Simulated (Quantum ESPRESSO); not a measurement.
Entries from a set of simulations; values are calculated unless marked as measured.

```
Angle-resolved view of monolayer P
1.0
     4.37930    0.00000    0.00000
     0.00000    3.31640    0.00000
     0.00000    0.00000   17.13077
P
4
Direct
  0.41883 0.00000 0.56172
  0.08117 0.50000 0.56172
  0.91883 0.50000 0.43828
  0.58117 0.00000 0.43828
# method: DFT, PBEsol, plane waves, ultrasoft GBRV pseudopotentials, scalar-relativistic
# program: Quantum ESPRESSO 7.5
# settings of one run: cutoff 544.2 eV, 6×8×1 k-mesh, fd occupations, smearing width 0.02 eV, gbrv-pbesol-1.5, 18 bands, photon energies (21.2, 60, 150, 1486.7, 8047.8) eV, gaussian fwhm 0.1 eV, lorentzian fwhm at zero 0.1 eV, lorentzian slope 0.05 eV per eV, sample temperature 300 K, light linear, emission gaussian fwhm 0.2 eV, emission angle 60 deg from the normal, DOS method Gaussian
# notes: The affinity uses the Kohn–Sham gap, which is too small, so the true affinity is lower and the true ionisation potential usually higher.
# ionisation potential: 4.90 eV
# electron affinity (Kohn–Sham): 4.19 eV
```

Measured cost of this study's runs, whether or not they are used above (P, 4 atoms, cutoff 544.2 eV), on shared hosts:

| program | run | level | k-mesh | hardware | wall time |
| --- | --- | --- | --- | --- | --- |
| Quantum ESPRESSO's pw.x | relaxation of atoms | PBEsol+D3(BJ) | 6×6×1 | 4 MPI ranks of Intel Xeon Platinum 8375C at 2.90GHz (Ice Lake) | 49 s |
| Quantum ESPRESSO's pw.x | SCF | PBEsol | 6×8×1 | 4 MPI ranks of Intel Xeon Platinum 8375C at 2.90GHz (Ice Lake) | 19 s |
| Quantum ESPRESSO's pp.x and average.x | post-processing | PBEsol | 6×8×1 | 1 thread of Intel Xeon Platinum 8375C at 2.90GHz (Ice Lake) | 2.7 s |
| Quantum ESPRESSO's projwfc.x | projections | PBEsol | 6×8×1 | 4 MPI ranks of Intel Xeon Platinum 8375C at 2.90GHz (Ice Lake) | 1.3 s |
| Quantum ESPRESSO's pw.x | bands at fixed density | PBEsol | – | 4 MPI ranks of Intel Xeon Platinum 8375C at 2.90GHz (Ice Lake) | 41 s |

Each time is that of one step. Some steps read the files of earlier runs, which need not all be listed here.

[Logs are printed without paths, hosts, clocks, repeated set-up lines and the standing remarks that a program may print on its own settings, such as how far it seeks lower states.]

[Hosts, paths, dates, database ids (printed as entryN), source tags and the programs' standing remarks are cut or masked in the printed files.]

[Maps of the electrostatic potential energy from the unnamed code leave out the sawtooth potential of an applied field or a dipole correction, so their vacuum need not be flat; work functions include it.]
